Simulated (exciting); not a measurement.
Two BSE runs for the O K edge of RbNO3, space group R32. Run A: exciting, all-electron LAPW+lo, LDA, exchange and screened direct term (singlet BSE), 3×3×3 shifted k points, 40 conduction bands, |G+q| up to 3 bohr⁻¹, full RPA screening with nempty = 70, Lorentzian half width 0.45 eV. Run B differs in one setting: k mesh, kernel cutoff, basis, band set, screening or width.

Energy from the Kohn–Sham onset, core level to the lowest empty state found on the meshes used; one zero for both, scaled to A's maximum:

```csv
E (eV),A,B
-10.5,0.01,0.04
-10.0,0.02,0.05
-9.5,0.02,0.05
-9.0,0.02,0.07
-8.5,0.03,0.08
-8.0,0.04,0.10
-7.5,0.05,0.13
-7.0,0.08,0.17
-6.5,0.15,0.24
-6.0,0.35,0.32
-5.5,0.91,0.38
-5.0,0.61,0.38
-4.5,0.24,0.32
-4.0,0.14,0.28
-3.5,0.12,0.27
-3.0,0.13,0.29
-2.5,0.19,0.34
-2.0,0.38,0.43
-1.5,0.89,0.53
-1.0,0.91,0.57
-0.5,0.59,0.57
0.0,0.65,0.56
0.5,0.69,0.54
1.0,0.53,0.51
1.5,0.46,0.49
2.0,0.42,0.48
2.5,0.53,0.49
3.0,0.64,0.51
3.5,0.60,0.51
4.0,0.55,0.49
4.5,0.54,0.47
5.0,0.54,0.45
5.5,0.49,0.41
6.0,0.37,0.37
6.5,0.29,0.33
7.0,0.24,0.29
7.5,0.23,0.27
8.0,0.23,0.26
8.5,0.24,0.25
9.0,0.23,0.25
9.5,0.25,0.24
10.0,0.25,0.24
10.5,0.25,0.23
11.0,0.23,0.22
11.5,0.19,0.20
12.0,0.17,0.19
12.5,0.16,0.18
13.0,0.14,0.17
13.5,0.14,0.16
14.0,0.15,0.16
14.5,0.15,0.15
15.0,0.14,0.15
15.5,0.15,0.15
16.0,0.16,0.15
16.5,0.16,0.15
17.0,0.15,0.15
17.5,0.14,0.15
18.0,0.14,0.15
18.5,0.17,0.15
19.0,0.18,0.15
19.5,0.16,0.14
20.0,0.14,0.13
20.5,0.13,0.13
21.0,0.11,0.12
21.5,0.10,0.11
22.0,0.10,0.10
22.5,0.10,0.10
```

Q: Which is the likeliest?

The half width (eV) from 0.45 to 1.35. The spectrum differs from run A by 31 % r.m.s. The highest maximum lies at -0.8 eV (0.57), against -1.3 eV (1.00). Only the width of each line changes; the area stays. A table step wider than the lines misses their tops. Other settings could leave a like mark; this is the change that was made.

Wall times in the study that this comes from, which may hold more runs than are used here (exciting, LDA, LAPW, RbNO3, 5 atoms, k-mesh 3×3×3), on shared hosts:

| run | empty bands | hardware | runs | wall time |
| --- | --- | --- | --- | --- |
| SCF | – | 4 MPI ranks of Intel Xeon at 2.70GHz | 2 | 7.3 to 7.4 min each |
| core-level BSE | 40 | 4 MPI ranks of Intel Xeon at 2.70GHz | 1 | 33 min |
| core-level BSE, from stored matrix elements | 40 | 4 threads of Intel Xeon at 2.70GHz | 1 | 21 s |

Each time is that of one step. Some steps read the files of earlier runs, which need not all be listed here.

[Banner, clock and machine lines of the logs are left out without a mark of their own.]

[Logs are printed without paths, hosts, clocks, repeated set-up lines and the standing remarks that a program may print on its own settings, such as how far it seeks lower states.]

[Hosts, paths, dates, database ids (printed as entryN), source tags and the programs' standing remarks are cut or masked in the printed files.]
